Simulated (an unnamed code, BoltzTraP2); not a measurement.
# Carriers in NaNiO2, part 2 of 4

Wanted: the gap, valleys, effective masses and constant-relaxation-time transport of NaNiO2.

unnamed code; DFT PBEsol+U, scalar-relativistic, plane waves, PAW.

So far. Step 2 (A first look on a coarse mesh): The cell starts stretched (-2.5 GPa), and the mesh shows no gap.

## 3. Rough relaxation

The start is far from rest, so a rough relaxation on the coarse mesh comes first.

Contents of input.yaml:

```yaml
crystal:
  lattice:
    - [2.665, -1.43, 0.0]
    - [2.665, 1.43, 0.0]
    - [-1.957659, 0.0, 5.235998]
  atoms:
    - { symbol: Na, position: [0.5, 0.5, 0.5] }
    - { symbol: Ni, position: [0.0, 0.0, 0.0], spin: 1.29 }
    - { symbol: O, position: [0.278, 0.278, 0.795], spin: -0.11 }
    - { symbol: O, position: [0.722, 0.722, 0.205], spin: -0.11 }
kpoints:
  mp_grid: { grid: [8, 8, 4] }
hamiltonian:
  xc: pbesol
  hubbard: { sites: [{ species: Ni, l: d, u_eff: 6.2 }] }
scf:
  occupations: { method: gaussian, width: 0.1 }
output:
  forces: true
  stress: true
  eigenvalues: true
  populations: true
magnetization:
  spin_polarized: true
relax:
  adjacent_minimum: "off"
  f_tol: 0.05
  max_steps: 80
  cell: { stress_tol: 0.5 }
```

Run with:

```bash
> dft run input.yaml --threads 2 --pin off --max-ram 5120MiB --backend cpu --events-out ev --progress --plain --runs-dir out
```

Numbers of over 12 decimals in the logs are rounded to 6 here.

The log of the run:

```text
[...]
Crystal: 4 atoms, lattice volume = 39.908 Å³
Basis set: ecut = 420 eV, 775 PW (Γ), exchange–correlation on 48×48×80 points (8 copies of the dense FFT grid, shifted against one another)
Bands: 25, of which v1, the nominal top of the filled ones, is band 20 counted from 1 (19 counted from 0)
Symmetry: 4 space group operations
[...]
k-points: 78 of 256
[...]
Starting moments: Σ|m| = 1.51 μB on 3 of 4 sites
[...]
SCF iter   1: F=—  HF=-8402.785314 eV  |F-HF|=—  |Δ(HF+E_count)|=         —  Δρ=2.39e-1 (↑1.07e-1 ↓2.39e-1)  dr2=3.54e1  dr2_m=1.92e0  M=0.404 μB ∫|m|=0.424 μB  β_m=0.30  ethr=3.10e-3  ⟨swp⟩=5.4  Hψ=14613  notcnv=0
[...]
SCF iter  12: F=—  HF=-8399.667746 eV  |F-HF|=—  |Δ(HF+E_count)|=   6.46e-3  Δρ=2.45e-3 (↑6.52e-4 ↓2.45e-3)  dr2=2.17e-3  dr2_m=5.07e-4  M=1.000 μB ∫|m|=1.329 μB  β_m=0.30  ethr=5.96e-6  ⟨swp⟩=2.0  Hψ=5607  notcnv=0  defer=146
[...]
spin-set hold released at iteration 12 (site moments contracting): the magnetisation degrees of freedom join the quasi-Newton model from the next iteration; the mixer history was flushed
SCF iter  13: F=—  HF=-8399.673866 eV  |F-HF|=—  |Δ(HF+E_count)|=   6.12e-3  Δρ=2.76e-3 (↑1.26e-3 ↓2.76e-3)  dr2=1.43e-3  dr2_m=1.27e-3  M=1.000 μB ∫|m|=1.344 μB  β_m=0.48  ethr=5.57e-6  ⟨swp⟩=1.1  Hψ=4263  notcnv=0  defer=146
[...]
SCF iter  28: F=-8399.691824 eV  HF=-8399.691824 eV  |F-HF|=3.43e-8  |Δ(HF+E_count)|=   7.06e-8  Δρ=8.36e-6 (↑8.36e-6 ↓8.19e-6)  dr2=5.39e-8  dr2_m=3.77e-9  M=1.000 μB ∫|m|=1.550 μB  ethr=2.56e-10  ⟨swp⟩=6.1  Hψ=15080  notcnv=0
SCF 1 converged in 28 iterations: F = -8399.691824 eV  dr2 = 5.39e-8
[...]
relax step   1: F+E_penalty+E_count = -8399.69182431 eV  Δ(F+E_penalty+E_count) = +0.000e0 eV  max|allowed force component| = 7.063e-1 eV/Å  Δτ_max = 0.0000 Å  P = -2.473 GPa  Ω = 39.908 Å³  (28 SCF iters, dr2 threshold 1.00e-7 eV, accepted)
Crystal: 4 atoms, lattice volume = 39.888 Å³
[...]
Starting moments: Σ|m| = 1.51 μB on 3 of 4 sites; this step starts from the density that it was given
[...]
iter 1 solved again at ethr=1.10e-5 eV; its pass at ethr=3.10e-3 eV (dr2=4.28e-3 eV) is discarded
[...]
SCF iter   9: F=-8399.718692 eV  HF=-8399.718692 eV  |F-HF|=2.18e-8  |Δ(HF+E_count)|=   8.30e-8  Δρ=1.16e-5 (↑1.16e-5 ↓1.15e-5)  dr2=7.34e-8  dr2_m=1.11e-8  M=1.000 μB ∫|m|=1.506 μB  ethr=1.03e-9  ⟨swp⟩=3.0  Hψ=14502  notcnv=0
SCF 2 converged in 9 iterations: F = -8399.718692 eV  dr2 = 7.34e-8
relax step   2: F+E_penalty+E_count = -8399.71869179 eV  Δ(F+E_penalty+E_count) = -2.687e-2 eV  max|allowed force component| = 3.667e-1 eV/Å  Δτ_max = 0.0223 Å  P = -1.721 GPa  Ω = 39.888 Å³  energy of the carried Pulay correction = +8.448e-5 eV  (9 SCF iters, dr2 threshold 4.00e-7 eV, accepted)
Crystal: 4 atoms, lattice volume = 39.665 Å³
Basis set: ecut = 420 eV, 767 PW (Γ), exchange–correlation on 48×48×80 points (8 copies of the dense FFT grid, shifted against one another)
[...]
SCF iter  10: F=-8399.732246 eV  HF=-8399.732246 eV  |F-HF|=2.71e-8  |Δ(HF+E_count)|=   7.87e-8  Δρ=9.24e-6 (↑6.04e-6 ↓9.24e-6)  dr2=6.18e-8  dr2_m=4.73e-9  M=1.000 μB ∫|m|=1.406 μB  ethr=1.03e-9  ⟨swp⟩=5.0  Hψ=16460  notcnv=0
SCF 3 converged in 10 iterations: F = -8399.732246 eV  dr2 = 6.18e-8
relax step   3: F+E_penalty+E_count = -8399.73224559 eV  Δ(F+E_penalty+E_count) = -1.355e-2 eV  max|allowed force component| = 4.914e-2 eV/Å  Δτ_max = 0.0252 Å  P = +0.026 GPa  Ω = 39.665 Å³  energy of the carried Pulay correction = +1.034e-3 eV  (10 SCF iters, dr2 threshold 4.00e-7 eV, accepted)
[...]
relax step   4: F+E_penalty+E_count = -8399.73342993 eV  Δ(F+E_penalty+E_count) = -1.184e-3 eV  max|allowed force component| = 2.633e-2 eV/Å  Δτ_max = 0.0059 Å  P = +0.019 GPa  Ω = 39.696 Å³  energy of the carried Pulay correction = +9.011e-4 eV  (9 SCF iters, dr2 threshold 4.00e-7 eV, accepted)
[...]
SCF iter   6: F=-8399.732562 eV  HF=-8399.732562 eV  |F-HF|=1.02e-9  |Δ(HF+E_count)|=   2.38e-8  Δρ=2.45e-6 (↑1.80e-6 ↓2.45e-6)  dr2=2.80e-9  dr2_m=2.72e-10  M=1.000 μB ∫|m|=1.385 μB  ethr=4.48e-12  ⟨swp⟩=4.0  Hψ=13083  notcnv=0
SCF 5 converged in 6 iterations: F = -8399.732562 eV  dr2 = 2.80e-9
relax step   5: F+E_penalty+E_count = -8399.73256235 eV  Δ(F+E_penalty+E_count) = +8.676e-4 eV  max|allowed force component| = 2.653e-2 eV/Å  Δτ_max = 0.0000 Å  P = -0.007 GPa  Ω = 39.696 Å³  stress off target by 3.25e-1 GPa  SCF on the basis re-selected at this cell (its energy is not comparable with the rows above)  (6 SCF iters)
basis re-selected at this cell: Δ(F+E_penalty+E_count) = +8.676e-4 eV, ΔP = -0.025 GPa vs the last step (what re-selecting the basis moved, of the pressure what is left beyond the Pulay correction that the steps carried, after the strain that the cell walked since its last selection, with what the two solves' SCF thresholds leave and, on support functions, any second-order correction that the steps lacked; it is no m [...]
SCF converged after 6 iterations
Magnetization: 1.0000 μB (20.0000 up, 19.0000 down)
Absolute magnetization: 1.3933 μB (∫|ρ↑−ρ↓|, with the PAW one-centre terms)
[...]
Per-site moments (μB) at R_I (Å): [(0.00112457, 0.957288), (1.074158, 0.789446), (-0.057553, 0.789446), (-0.057553, 0.789446)]
Free energy (F): -8399.732562 eV
[...]
Internal energy: -8399.732145 eV  (E = F + TS)
E sigma→0 (E₀):  -8399.732354 eV
Entropy (-TS):   -0.000417 eV (-0.104 meV/atom)
Fermi energy:    9.094477 eV
[...]
--- Forces (eV/Å), atoms counted from 1 ---
  atom   1  Na     0.00000000     0.00000000     0.00000000
  atom   2  Ni     0.00000000     0.00000000     0.00000000
  atom   3  O      0.02397870     0.00000000    -0.02653205
  atom   4  O     -0.02397870    -0.00000000     0.02653205
  max |Σ_I F_I| component: 3.47e-18 eV/Å
--- Stress (GPa, compression-positive) ---
        0.266550       0.000000      -0.089231
        0.000000      -0.325299      -0.000000
       -0.089389      -0.000000       0.038404
  P = ⅓ Tr σ = -0.0068 GPa (-0.068 kbar)
--- Band table (eV; the first three rows and the last of 156) ---
  k-point 0 ↑: bands = [... 16 lower, 7.7094, 7.7459, 7.9977, 8.9684, 10.2525, 13.2523, 17.0547, 19.2535, ... 1 higher]
  k-point 1 ↑: bands = [... 16 lower, 7.2549, 7.7155, 7.9573, 9.0053, 10.2819, 13.9963, 16.7347, 18.9579, ... 1 higher]
  k-point 2 ↑: bands = [... 16 lower, 6.7235, 7.6857, 7.9216, 9.0382, 10.3104, 15.3394, 15.7058, 18.7501, ... 1 higher]
  k-point 77 ↓: bands = [... 16 lower, 6.6490, 6.6623, 7.2326, 11.8004, 11.8629, 18.0287, 18.4693, 19.7851, ... 1 higher]
Occupation matrices written to <dir>
--- Relaxed structure (4 steps of the walk, 4 accepted, 1 SCFs on fresh bases) ---
  F+E_penalty+E_count = -8399.73256235 eV   max|allowed force component| = 2.653e-2 eV/Å   (the final SCF, on the basis selected at the relaxed cell)
  cell:  # Å, volume = 39.6961 Å³
    - [2.664355, -1.429172, -0.00673063]
    - [2.664355, 1.429172, -0.00673063]
    - [-1.970409, -4.170350871492225e-18, 5.217424]
  atoms:
    - { symbol: Na, position: [0.5, 0.5, 0.500000] }
    - { symbol: Ni, position: [0, 0, 1.6565356556446419e-19] }
    - { symbol: O, position: [0.285102, 0.285102, 0.803437] }
    - { symbol: O, position: [0.714898, 0.714898, 0.196563] }
--- Löwdin populations: 4 sites ---
  site symbol       q [e]    m [muB]
     0     Na      8.2752     0.0062
     1     Ni     16.7806     1.0992
     2      O      6.8896    -0.0557
     3      O      6.8896    -0.0557
  spilling = 0.004232 (of n_electrons = 39.000000)
```

Run time: 14 s. Hardware: 2 threads of AMD EPYC 9R45, shared host; peak memory 0.58 GiB.

Relaxation path:

```tsv
step	energy less that of the first step (eV)	largest force component (eV/Å)	pressure (GPa)	volume (Å³)
1	0.0000	0.7063	-2.47	39.91
2	-0.0269	0.3667	-1.72	39.89
3	-0.0404	0.0491	0.03	39.66
4	-0.0416	0.0263	0.02	39.70
5*	-0.0407	0.0265	-0.01	39.70
```

Relaxation steps marked * repeat the geometry before them on a plane-wave basis chosen anew for their cell, so energy and pressure can jump there.

The run keeps the 4 symmetry operations that it works with, so distortions that break them were not tested.

```tsv
cell as run	before	after	change
a (Å)	3.024	3.023	-0.0 %
b (Å)	3.024	3.023	-0.0 %
c (Å)	5.590	5.577	-0.2 %
α (°)	107.97	108.27	+0.3 %
β (°)	107.97	108.27	+0.3 %
γ (°)	56.43	56.42	-0.0 %
volume (Å³/atom)	9.98	9.92	-0.5 %
```

The atoms that moved most (Å, as changes of fractional coordinates times the final cell):

```tsv
atom	dx	dy	dz	length
O4	-0.021	0.000	-0.044	0.049
O3	0.021	0.000	0.044	0.049
```

Final coordinates:

```cif
data_structure
_symmetry_space_group_name_H-M 'P 1'
_symmetry_Int_Tables_number 1
_cell_length_a 3.0235
_cell_length_b 3.0235
_cell_length_c 5.5771
_cell_angle_alpha 108.266
_cell_angle_beta 108.266
_cell_angle_gamma 56.418
_cell_volume 39.70
loop_
_atom_site_label
_atom_site_type_symbol
_atom_site_fract_x
_atom_site_fract_y
_atom_site_fract_z
_atom_site_occupancy
Na1 Na 0.50000 0.50000 0.50000 1
Ni2 Ni 0.00000 0.00000 0.00000 1
O3 O 0.28510 0.28510 0.80344 1
O4 O 0.71490 0.71490 0.19656 1
```

Numbers from this step:

| Quantity | Value |
| --- | --- |
| free energy | -8399.7326 eV |
| energy at zero smearing | -8399.7324 eV |
| absolute magnetization | 1.393 μB |
| site moments | 0.001125, 1.074, -0.05755, -0.05755 μB |
| pressure | -0.006782 GPa |
| energy per atom | -2099.9331 eV |
| volume per atom | 9.924 Å³ |
| gap by spin | 0.1219, 2.660 eV |
| VBM k | 0, 0, -0.5 |
| CBM k | 0.125, -0.125, -0.5 |
| gap on the ground-state mesh | 0.1219 eV |
| direct gap on the ground-state mesh | 0.4521 eV |

Site moment by atom:

```tsv
atom	site moment (μB)
Na1	0.00
Ni2	1.07
O3	-0.06
O4	-0.06
```

The relaxation ends with a largest force component of 0.027 eV/Å and a pressure of -0.01 GPa.

## 4. Relaxing the structure

Gaps and masses hang on the geometry, which is therefore relaxed at this level first.

input.yaml, the sections that differ from step 3:

```yaml
crystal:
  lattice:
    - [2.6643545549, -1.4291723264, -0.0067306252]
    - [2.6643545549, 1.4291723264, -0.0067306252]
    - [-1.9704087106, 0.0, 5.217423992]
  atoms:
    - { symbol: Na, position: [0.5, 0.5, 0.5] }
    - { symbol: Ni, position: [0.0, 0.0, 0.0], spin: 1.18 }
    - { symbol: O, position: [0.2851015165, 0.2851015165, 0.8034370296] }
    - { symbol: O, position: [0.7148984835, 0.7148984835, 0.1965629704] }
kpoints:
  mp_grid: { grid: [14, 14, 8] }
scf:
  occupations: { method: gaussian, width: 0.01 }
relax:
  adjacent_minimum: "off"
  f_tol: 0.005
  max_steps: 80
  cell: { stress_tol: 0.05 }
# hamiltonian, output, magnetization: as in step 3
```

The log of the run:

```text
[...]
Crystal: 4 atoms, lattice volume = 39.696 Å³
Basis set: ecut = 420 eV, 771 PW (Γ), exchange–correlation on 48×48×80 points (8 copies of the dense FFT grid, shifted against one another)
Bands: 25, of which v1, the nominal top of the filled ones, is band 20 counted from 1 (19 counted from 0)
Symmetry: 4 space group operations
[...]
- { symbol: Ni, position: [0, 0, 0] }
    - { symbol: O, position: [0.285960, 0.285960, 0.802889] }
    - { symbol: O, position: [0.714040, 0.714040, 0.197111] }
--- Löwdin populations: 4 sites ---
  site symbol       q [e]    m [muB]
     0     Na      8.2749     0.0059
     1     Ni     16.7806     1.0910
     2      O      6.8897    -0.0514
     3      O      6.8897    -0.0514
  spilling = 0.004233 (of n_electrons = 39.000000)
[key lines of the parts left out:]
SCF converged after 9 iterations
Magnetization: 1.0000 μB (20.0000 up, 19.0000 down)
Free energy (F): -8399.732980 eV
Fermi energy:    9.078839 eV
P = ⅓ Tr σ = 0.0238 GPa (0.238 kbar)
```

Elapsed: 57 s, on 2 threads; peak memory 1.3 GiB.

The steps of the relaxation:

```tsv
step	energy less that of the first step (eV)	largest force component (eV/Å)	pressure (GPa)	volume (Å³)
1	0.0000	0.0260	-0.02	39.70
2	-0.0002	0.0253	-0.03	39.69
3	-0.0005	0.0012	0.03	39.68
4*	-0.0004	0.0013	0.02	39.68
```

Relaxation steps marked * repeat the geometry before them on a plane-wave basis chosen anew for their cell, so energy and pressure can jump there.

Forces are held to the 4 operations that the run works with; a distortion that breaks them can't arise in this run.

```tsv
cell as run	before	after	change
a (Å)	3.023	3.027	+0.1 %
b (Å)	3.023	3.027	+0.1 %
c (Å)	5.577	5.577	-0.0 %
α (°)	108.27	108.31	+0.0 %
β (°)	108.27	108.31	+0.0 %
γ (°)	56.42	56.20	-0.4 %
volume (Å³/atom)	9.92	9.92	-0.0 %
```

The relaxed structure:

```xyz
4
Lattice="2.6705 -1.4258 -0.0062 2.6705 1.4258 -0.0062 -1.9738 0.0000 5.2156" Properties=species:S:1:pos:R:3 pbc="T T T"
Na    1.6836    0.0000    2.6016
Ni    0.0000    0.0000    0.0000
O    -0.0575    0.0000    4.1840
O     3.4246    0.0000    1.0192
```

Numbers from this step:

- free energy: -8399.7330 eV
- magnetization: 1.000 μB
- absolute magnetization: 1.380 μB
- site moments: 0.001066, 1.065, -0.05361, -0.05361 μB
- pressure: 0.02383 GPa
- energy per atom: -2099.9332 eV
- volume per atom: 9.921 Å³
- gap by spin: 0.1247, 2.626 eV
- CBM k: 0.1429, -0.1429, -0.5
- gap on the ground-state mesh: 0.1247 eV
- direct gap on the ground-state mesh: 0.5292 eV

## 5. Tighter thresholds

The runs that follow take small differences, which need a base closer to rest than an ordinary relaxation gives.

input.yaml, the sections that differ from step 4:

```yaml
crystal:
  lattice:
    - [2.6704925801, -1.4257927243, -0.0061597845]
    - [2.6704925801, 1.4257927243, -0.0061597845]
    - [-1.9738349386, 0.0, 5.2155540765]
  atoms:
    - { symbol: Na, position: [0.5, 0.5, 0.5] }
    - { symbol: Ni, position: [0.0, 0.0, 0.0], spin: 1.17 }
    - { symbol: O, position: [0.2859599742, 0.2859599742, 0.802888727] }
    - { symbol: O, position: [0.7140400258, 0.7140400258, 0.197111273] }
relax:
  adjacent_minimum: "off"
  f_tol: 0.001
  max_steps: 60
  cell: { stress_tol: 0.01 }
# kpoints, hamiltonian, scf, output, magnetization: as in step 4
```

The log of the run:

```text
[...]
Crystal: 4 atoms, lattice volume = 39.682 Å³
Basis set: ecut = 420 eV, 771 PW (Γ), exchange–correlation on 48×48×80 points (8 copies of the dense FFT grid, shifted against one another)
Bands: 25, of which v1, the nominal top of the filled ones, is band 20 counted from 1 (19 counted from 0)
Symmetry: 4 space group operations
[...]
- { symbol: Ni, position: [0, 0, 0] }
    - { symbol: O, position: [0.286012, 0.286012, 0.802874] }
    - { symbol: O, position: [0.713988, 0.713988, 0.197126] }
--- Löwdin populations: 4 sites ---
  site symbol       q [e]    m [muB]
     0     Na      8.2749     0.0058
     1     Ni     16.7805     1.0911
     2      O      6.8897    -0.0514
     3      O      6.8897    -0.0514
  spilling = 0.004233 (of n_electrons = 39.000000)
[key lines of the parts left out:]
SCF converged after 9 iterations
Magnetization: 1.0000 μB (20.0000 up, 19.0000 down)
Free energy (F): -8399.732986 eV
Fermi energy:    9.074812 eV
P = ⅓ Tr σ = -0.0023 GPa (-0.023 kbar)
```

Wall time 72 s (2 threads); peak memory 1.3 GiB.

Little changed from the start: no atom moved by 0.005 Å and no cell edge by 0.1 %.

This step gave:

| Property | Result |
| --- | --- |
| site moments | 0.001062, 1.065, -0.05362, -0.05362 μB |
| pressure | -0.002291 GPa |
| volume per atom | 9.923 Å³ |
| gap by spin | 0.1265, 2.625 eV |
| gap on the ground-state mesh | 0.1265 eV |
| direct gap on the ground-state mesh | 0.5307 eV |

Between step 4 and this run (other starting moments and other force threshold) the value for the gap on the ground-state mesh moves from 0.125 eV to 0.126 eV.

(Part 2 of 4 ends here.)

[Launcher and loader lines and one remark on files are left out of these logs.]

[Logs are printed without paths, hosts, clocks, repeated set-up lines and the standing remarks that a program may print on its own settings, such as how far it seeks lower states.]

[Hosts, paths, dates, database ids (printed as entryN), source tags and the programs' standing remarks are cut or masked in the printed files.]
